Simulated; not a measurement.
**GeSe (Pnma): spin-orbit coupling beyond the local functionals**

Wanted: gaps of GeSe (Pnma) with and without spin-orbit coupling, with cost.

Method: density functionals with and without spin-orbit coupling, plane waves, PAW, in the unnamed code.

The database entry behind the starting cell differs from later determinations by our own check (about 0.3 % short), so it need not match the best structure at ambient conditions.

## (1) Starting point

The structure is orthorhombic, space group Pnma (No. 62). The conventional cell has a = 10.790 Å, b = 3.820 Å, c = 4.380 Å, α = 90.00°, β = 90.00°, γ = 90.00°. Nearest to Ge lie 3 Se at 2.54 to 2.58 Å. Nearest to Se lie 3 Ge at 2.54 to 2.58 Å. Farther neighbours and most contacts between anions are not listed.

As a file:

```cif
data_structure
_symmetry_space_group_name_H-M 'P 1'
_symmetry_Int_Tables_number 1
_cell_length_a 10.7900
_cell_length_b 3.8200
_cell_length_c 4.3800
_cell_angle_alpha 90.000
_cell_angle_beta 90.000
_cell_angle_gamma 90.000
_cell_volume 180.53
loop_
_atom_site_label
_atom_site_type_symbol
_atom_site_fract_x
_atom_site_fract_y
_atom_site_fract_z
_atom_site_occupancy
Ge1 Ge 0.12100 0.75000 0.89400 1
Ge2 Ge 0.62100 0.75000 0.60600 1
Ge3 Ge 0.37900 0.25000 0.39400 1
Ge4 Ge 0.87900 0.25000 0.10600 1
Se5 Se 0.85200 0.75000 0.49700 1
Se6 Se 0.35200 0.75000 0.00300 1
Se7 Se 0.64800 0.25000 0.99700 1
Se8 Se 0.14800 0.25000 0.50300 1
```

The cell and positions come from the Crystallography Open Database and are kept as given unless a step says otherwise. The default PAW set here is soft_2. Its files were made with PBE.

## (2) HSE06, 2×4×4 mesh

This step: DFT, HSE06, plane waves, PAW.

Input file input.yaml:

```yaml
crystal:
  lattice:
    - [10.79, 0.0, 0.0]
    - [0.0, 3.82, 0.0]
    - [0.0, 0.0, 4.38]
  atoms:
    - { symbol: Ge, position: [0.121, 0.75, 0.894] }
    - { symbol: Ge, position: [0.621, 0.75, 0.606] }
    - { symbol: Ge, position: [0.379, 0.25, 0.394] }
    - { symbol: Ge, position: [0.879, 0.25, 0.106] }
    - { symbol: Se, position: [0.852, 0.75, 0.497] }
    - { symbol: Se, position: [0.352, 0.75, 0.003] }
    - { symbol: Se, position: [0.648, 0.25, 0.997] }
    - { symbol: Se, position: [0.148, 0.25, 0.503] }
kpoints:
  mp_grid: { grid: [2, 4, 4] }
  band_path:
    path:
      - [0.0, 0.0, 0.0]
      - [0.5, 0.0, 0.0]
      - [0.5, 0.5, 0.0]
      - [0.0, 0.5, 0.0]
      - [0.0, 0.0, 0.5]
      - [0.5, 0.0, 0.5]
      - [0.5, 0.5, 0.5]
      - [0.0, 0.5, 0.5]
      - [0.0, 0.0, 0.3333333333]
    npoints: 1
hamiltonian:
  xc: hse06
scf:
  occupations: { method: fixed }
  n_extra_bands: 6
output:
  eigenvalues: true
```

Command:

```
dft run input.yaml --threads 3 --pin off --max-ram 92160MiB --backend cuda --events-out ev --progress --plain --runs-dir out --devices 1 --max-vram 13GiB
```

Numbers of over 12 decimals in the logs are rounded to 6 here.

The program printed:

```text
scf.n_extra_bands = 6 over 60 filled bands (N_el = 120.0): the run solves 66 bands
GPUs: using 1 of 1 available (devices: 1).
Engine: dft, x86_64-unknown-linux-gnu
Pseudopotentials: kind: paw
Pseudopotential: Ge, paw, valence charge 14, recommended cutoff 420 eV (normal), Ge.paw
Pseudopotential: Se, paw, valence charge 16, recommended cutoff 420 eV (normal), Se.paw
Functional definition: HSE06
  parameter a = 0.25
  parameter omega = 0.11/bohr
  exchange = pbe_x - a*pbe_x_sr(omega) + a*exact_x_sr(omega)
  correlation = pbe_c
davidson cushion auto → on  (no smearing: the cushion is to keep the highest requested band from converging to the state above it; pin scf.eigensolver.cushion to override)
device memory: the entry about to start is reckoned to put 3.1 GiB on a device that reports 62.7 GiB free (of which the cap on the GPU budget leaves the run 13.0 GiB)
GPU FFT provider: cuFFT
GPU libraries: cuBLAS 13.8.2, cuFFT 12.4.0, cuSOLVER 12.3.4
Crystal: 8 atoms, lattice volume = 180.534 Å³
Basis set: ecut = 420 eV, 3547 PW (Γ)
Bands: 66, of which v1, the nominal top of the filled ones, is band 60 counted from 1 (59 counted from 0)
Symmetry: 8 space group operations
Space group: Pnma (ITA 62), of the structure as read, at distance tolerance 5.7e-5 Å
k-points: 18 of 32
Non-local potential: Ge, projectors of the file, l = 0: 2, l = 1: 2, l = 2: 3, l = 3: 1
Non-local potential: Se, projectors of the file, l = 0: 2, l = 1: 2, l = 2: 3, l = 3: 1
PAW form: soft (Blöchl's): semilocal exchange-correlation on the pseudo side does not see the compensation charge
PAW frozen core: Ge, regenerated for the run's functional, and the local potential with it (the file was generated under x = pbe(κ = 0.804, μ = 0.219515), c = pbe(β = 0.066725))
PAW frozen core: Se, regenerated for the run's functional, and the local potential with it (the file was generated under x = pbe(κ = 0.804, μ = 0.219515), c = pbe(β = 0.066725))
PAW one-centre angular grid: Ge, 590 points (default); XC on 64 Gauss nodes
PAW one-centre angular grid: Se, 590 points (default); XC on 64 Gauss nodes
Initial density: superposition of atomic densities (neutral atoms: chi_scale 0, normalization atom), corrected by the library's trained network
Initial wavefunctions: pseudopotential atomic-orbital guess
GPU buffer pool allocated for 60750 grid points (all kernels)
GPU transforms: local potential and band sums: pruned to the plane-wave sphere, on 75×25×30
Functional: x = pbe(κ = 0.804, μ = 0.219515), c = pbe(β = 0.066725), warm-up for x = pbe(κ = 0.804, μ = 0.219515) + 0.25 (exact − pbe) at short range (hse, ω = 0.207870 Å⁻¹), c = pbe(β = 0.066725); HSE06 as pw.x's `hse` composes it (authors' and Libxc's form: `xc: wpbeh`)
[...]
Frozen-core exchange: fock
SCF iter   1: F=—  HF=-39066.972646 eV  |F-HF|=—  |Δ(HF+E_count)|=         —  Δρ=7.46e-5  dr2=1.15e-5  ethr=1.57e-6  ⟨swp⟩=2.4  Hψ=2641  notcnv=0
preconditioner: auto → none  [insulator: Δε(μ)=1.243 eV  Ē_g=9.530 eV  n_scr=56 (ndim 8)  ℏωp=17.5 eV  f_vac=0.000]
SCF iter   2: F=—  HF=-39066.972650 eV  |F-HF|=—  |Δ(HF+E_count)|=   4.76e-6  Δρ=2.85e-5  dr2=2.62e-6  ethr=7.70e-9  ⟨swp⟩=4.0  Hψ=4732  notcnv=0
SCF iter   3: F=—  HF=-39066.972655 eV  |F-HF|=—  |Δ(HF+E_count)|=   4.51e-6  Δρ=2.22e-5  dr2=8.87e-7  ethr=9.65e-10  ⟨swp⟩=4.2  Hψ=3499  notcnv=0  defer=6
SCF iter   4: F=—  HF=-39066.972656 eV  |F-HF|=—  |Δ(HF+E_count)|=   7.45e-7  Δρ=1.33e-5  dr2=3.38e-7  ethr=6.54e-10  ⟨swp⟩=4.0  Hψ=3108  notcnv=0  defer=9
iter 5 solved again at ethr=1.83e-11 eV; its pass at ethr=2.77e-10 eV (dr2=2.20e-8 eV) is discarded
SCF iter   5: F=-39066.972655 eV  HF=-39066.972655 eV  |F-HF|=2.81e-8  |Δ(HF+E_count)|=   5.27e-8  Δρ=2.91e-6  dr2=2.74e-8  ethr=1.83e-11  ⟨swp⟩=3.3  Hψ=5881  notcnv=0
SCF 3 converged in 5 iterations: F = -39066.972655 eV  dr2 = 2.74e-8
hybrid outer 2: dexx = +7.292e-6 eV, tail = 2.78e-7 eV, Δε = 2.38e-3 eV (about 1.11e-4 eV left of the loop's levels)
device memory: the entry about to start is reckoned to put 1.2 GiB on a device that reports 60.1 GiB free (of which the cap on the GPU budget leaves the run 13.0 GiB)
NSCF: frozen V_eff on 9 k-points
hybrid SCF converged: 2 outer / 12 inner (+4 warm-up), last move |dexx| = 7.29e-6 eV, tail = 2.78e-7 eV
Stability not checked: this state was not tested for a lower state beside it, because the functional holds exact exchange (a hybrid, or Hartree-Fock), whose exchange loop this test does not read (fock_operator; see scf.lower_state_search)
Free energy (F): -39066.972655 eV
Frozen-core exchange: fock
Harris-Foulkes:  -39066.972655 eV  (|F-HF|=2.81e-8)
Internal energy: -39066.972655 eV  (E = F + TS)
E sigma→0 (E₀):  -39066.972655 eV
Fermi energy:    8.459044 eV
--- Per-component energies (eV) ---
  E_band       = -2400.042782
  E_kinetic    = 906.020465
  E_local      = -18634.997058  (includes V_loc(G=0)·N_el)
  E_nonlocal   = -725.410243
  E_hartree    = 8699.173179
  E_xc         = -578.344164
  E_vxc        = -521.891455  (∫ρ·V_xc dr)
  E_exx        = -489.729712  (= α·E_x^exact, valence–valence)
  E_paw        = -15357.028193  (= ΣΔE_a)
  E_vpaw       = 157.357270  (= ΣTr[D̂ρ^β])
  E_aug_tail   = -0.001213  (compensation charges beyond the density's cutoff)
  E_ewald      = -12880.910302
  E_core_change = -5.745414  (= ΣΔE_core)
  E_smearing   = -0.000000  (= −TS)
  E_closure    = -0.000000  (closes the sum)
  Σ components = -39066.972655   (vs F -39066.972655, Δ=0.00e0)
--- Band table (eV; the first three rows and the last of 18) ---
  k-point 0: bands = [... 56 lower, 7.0263, 7.3243, 7.5991, 8.4590, 9.7028, 11.7912, 11.9261, 12.0390, ... 2 higher]
  k-point 1: bands = [... 56 lower, 6.9683, 7.4694, 8.1890, 8.3467, 10.1462, 10.6623, 11.2491, 11.6031, ... 2 higher]
  k-point 2: bands = [... 56 lower, 7.5773, 7.5773, 8.2246, 8.2246, 10.4321, 10.4321, 11.2496, 11.2496, ... 2 higher]
  k-point 17: bands = [... 56 lower, 6.8534, 6.8534, 6.8534, 6.8534, 11.7366, 11.7366, 11.7366, 11.7366, ... 2 higher]
```

Elapsed: 41 s, on 1 × NVIDIA H100 80GB HBM3 (shared by 6 runs) with 3 threads of AMD EPYC 7R13 (Zen 3), shared host; peak memory 1.6 GiB.

This step gave:

```yaml
gap: 1.128 eV
valence_top_at: k = (0.000, 0.000, 0.333)
conduction_bottom_at: Γ
least_direct_gap: 1.244 eV
exact_exchange_fraction: 0.25
```

The gap is indirect, with the least direct gap 0.12 eV higher.

## (3) HSE06+SOC, 2×4×4 mesh

The many-body steps leave out spin-orbit coupling, so its effect is taken from a two-component run, with twice the bands.

This step: DFT, HSE06 with spin-orbit coupling, plane waves, PAW.

input.yaml: that of step 2 with these lines changed.

```diff
@@ -31,4 +31,7 @@
 scf:
-  occupations: { method: fixed }
-  n_extra_bands: 6
+  occupations: { method: fermi_dirac, width: 0.02 }
+  n_extra_bands: 12
+magnetization:
+  noncollinear: true
+  spin_orbit: true
 output:
```

The program printed:

```text
[...]
GPUs: using 1 of 1 available (devices: 1).
[...]
non-collinear run that drives no moment, with spin-orbit: no starting moment large enough to seed its density (crystal.atoms[].spin), no starting occupations that ask for one, no magnetisation constraint and no magnetic field, so the semilocal B_xc is pinned to zero
[...]
GPU FFT provider: cuFFT
GPU libraries: cuBLAS 13.8.2, cuFFT 12.4.0, cuSOLVER 12.3.4
Crystal: 8 atoms, lattice volume = 180.534 Å³
Basis set: ecut = 420 eV, 3547 PW (Γ)
Bands: 132, of which v1, the nominal top of the filled ones, is band 120 counted from 1 (119 counted from 0)
Symmetry: 8 space group operations + 8 with time reversal
[...]
k-points: 18 of 32
Projection manifold: j_resolved (fully-relativistic pseudo-atomic orbitals)
[...]
GPU buffer pool allocated for 60750 grid points (all kernels)
[...]
SCF iter   1: F=—  HF=-39059.854672 eV  |F-HF|=—  |Δ(HF+E_count)|=         —  Δρ=3.66e-2  dr2=3.58e0  dr2_m=0.00e0 (ungated)  ethr=1.00e-1  |M|=0.00e0 ∫|m|=0.00e0 μB  |m|>n=0.0e0 m-floor=0.0e0 τ_xc=0.0e0  β_m=0.30  ⟨swp⟩=3.9  Hψ=7844  notcnv=0
[...]
SCF iter   6: F=-39059.010346 eV  HF=-39059.010348 eV  |F-HF|=1.47e-6  |Δ(HF+E_count)|=   5.86e-5  Δρ=1.24e-4  dr2=1.45e-5  dr2_m=0.00e0 (ungated)  ethr=1.09e-7  |M|=0.00e0 ∫|m|=0.00e0 μB  |m|>n=0.0e0 m-floor=0.0e0 τ_xc=0.0e0  ⟨swp⟩=3.2  Hψ=6364  notcnv=0  defer=4
SCF 1 stopped early in 6 iterations: F = -39059.010346 eV  dr2 = 1.45e-5
[...]
GPU FFT provider: cuFFT
GPU libraries: cuBLAS 13.8.2, cuFFT 12.4.0, cuSOLVER 12.3.4
Projection manifold: j_resolved (fully-relativistic pseudo-atomic orbitals)
[...]
GPU buffer pool allocated for 60750 grid points (all kernels)
[...]
Frozen-core exchange: fock
SCF iter   1: F=—  HF=-39061.071778 eV  |F-HF|=—  |Δ(HF+E_count)|=         —  Δρ=8.85e-3  dr2=7.15e-2  dr2_m=0.00e0 (ungated)  ethr=1.21e-7  |M|=0.00e0 ∫|m|=0.00e0 μB  |m|>n=0.0e0 m-floor=0.0e0 τ_xc=0.0e0  β_m=0.30  ⟨swp⟩=7.6  Hψ=12577  notcnv=0
[...]
SCF iter   7: F=-39061.043394 eV  HF=-39061.043394 eV  |F-HF|=7.41e-8  |Δ(HF+E_count)|=   2.31e-5  Δρ=2.27e-5  dr2=8.81e-6  dr2_m=0.00e0 (ungated)  ethr=2.07e-8  |M|=0.00e0 ∫|m|=0.00e0 μB  |m|>n=0.0e0 m-floor=0.0e0 τ_xc=0.0e0  ⟨swp⟩=3.8  Hψ=6074  notcnv=0
SCF 2 stopped early in 7 iterations: F = -39061.043394 eV  dr2 = 8.81e-6
[...]
hybrid outer 1: dexx = +4.156e-2 eV, tail = 3.77e-4 eV
GPU FFT provider: cuFFT
GPU libraries: cuBLAS 13.8.2, cuFFT 12.4.0, cuSOLVER 12.3.4
Projection manifold: j_resolved (fully-relativistic pseudo-atomic orbitals)
GPU buffer pool allocated for 60750 grid points (all kernels)
[...]
Frozen-core exchange: fock
SCF iter   1: F=—  HF=-39061.043904 eV  |F-HF|=—  |Δ(HF+E_count)|=         —  Δρ=7.21e-5  dr2=8.75e-6  dr2_m=0.00e0 (ungated)  ethr=1.57e-6  |M|=0.00e0 ∫|m|=0.00e0 μB  |m|>n=0.0e0 m-floor=0.0e0 τ_xc=0.0e0  β_m=0.30  ⟨swp⟩=4.7  Hψ=5087  notcnv=0
[...]
SCF iter   4: F=-39061.043915 eV  HF=-39061.043915 eV  |F-HF|=4.08e-8  |Δ(HF+E_count)|=   5.68e-7  Δρ=7.42e-6  dr2=8.52e-8  dr2_m=0.00e0 (ungated)  ethr=4.45e-10  |M|=0.00e0 ∫|m|=0.00e0 μB  |m|>n=0.0e0 m-floor=0.0e0 τ_xc=0.0e0  ⟨swp⟩=4.3  Hψ=6212  notcnv=0  defer=4
SCF 3 converged in 4 iterations: F = -39061.043915 eV  dr2 = 8.52e-8
[...]
NSCF: frozen V_eff on 9 k-points
[...]
Magnetization: |M| = 0.0000 μB,  M = (+0.0000, +0.0000, +0.0000) μB
Absolute magnetization: 0.0000 μB (∫|m|)
  site 0: m = (+0.0000, +0.0000, +0.0000) μB, |m| = 0.0000 μB  (R = 1.05 Å)
  site 1: m = (+0.0000, +0.0000, +0.0000) μB, |m| = 0.0000 μB  (R = 1.05 Å)
  site 2: m = (+0.0000, +0.0000, +0.0000) μB, |m| = 0.0000 μB  (R = 1.05 Å)
  site 3: m = (+0.0000, +0.0000, +0.0000) μB, |m| = 0.0000 μB  (R = 1.05 Å)
  site 4: m = (+0.0000, +0.0000, +0.0000) μB, |m| = 0.0000 μB  (R = 1.05 Å)
  site 5: m = (+0.0000, +0.0000, +0.0000) μB, |m| = 0.0000 μB  (R = 1.05 Å)
  site 6: m = (+0.0000, +0.0000, +0.0000) μB, |m| = 0.0000 μB  (R = 1.05 Å)
  site 7: m = (+0.0000, +0.0000, +0.0000) μB, |m| = 0.0000 μB  (R = 1.05 Å)
Free energy (F): -39061.043915 eV
Frozen-core exchange: fock
[...]
Internal energy: -39061.043915 eV  (E = F + TS)
E sigma→0 (E₀):  -39061.043915 eV
Fermi energy:    9.088975 eV
[...]
--- Band table (eV; the first three rows and the last of 18) ---
  k-point 0: bands = [... 116 lower, 7.6207, 7.6207, 8.4793, 8.4793, 9.6978, 9.6978, 11.7848, 11.7848, ... 8 higher]
  k-point 1: bands = [... 116 lower, 8.1570, 8.1570, 8.4028, 8.4028, 10.1350, 10.1350, 10.6666, 10.6666, ... 8 higher]
  k-point 2: bands = [... 116 lower, 8.2320, 8.2320, 8.2320, 8.2320, 10.4257, 10.4257, 10.4257, 10.4257, ... 8 higher]
  k-point 17: bands = [... 116 lower, 6.9002, 6.9002, 6.9002, 6.9002, 11.7099, 11.7099, 11.7099, 11.7099, ... 8 higher]
```

Run time: 3.8 min. Hardware: 1 × NVIDIA H100 80GB HBM3 (shared by 6 runs) with 3 threads; peak memory 3.1 GiB.

Numbers from this step:

```yaml
gap: 1.101 eV
valence_top_at: k = (0.000, 0.000, 0.333)
conduction_bottom_at: Γ
least_direct_gap: 1.219 eV
exact_exchange_fraction: 0.25
```

The gap stands −0.03 eV against HSE06.

## (4) Together

Times are wall times on 1 × NVIDIA H100 80GB HBM3 (shared by 6 runs) with 3 threads of AMD EPYC 7R13 (Zen 3), shared host, good to a factor of about two.

```
level  gap (eV)  with coupling (eV)  change (eV)  time  with coupling
HSE06      1.13                1.10        −0.03  41 s        3.8 min
```

## (5) Outcome

- HSE06: 1.13 eV
- HSE06+SOC: 1.10 eV

In words: Spin-orbit coupling changes the gap by −0.03 eV and the least direct gap by −0.03 eV.

[Paths, hosts, dates, memory and timing lines, banners, echoed tables and standing remarks are left out of the program output.]

[Logs are printed without paths, hosts, clocks, repeated set-up lines and the standing remarks that a program may print on its own settings, such as how far it seeks lower states.]

[Runs of the session that timed out or met a known fault of the program may be left out.]

[Cells called generated may have been cut or substituted from an entry of the Crystallography Open Database or the Materials Project.]

[Hosts, paths, dates, database ids (printed as entryN), source tags and the programs' standing remarks are cut or masked in the printed files.]
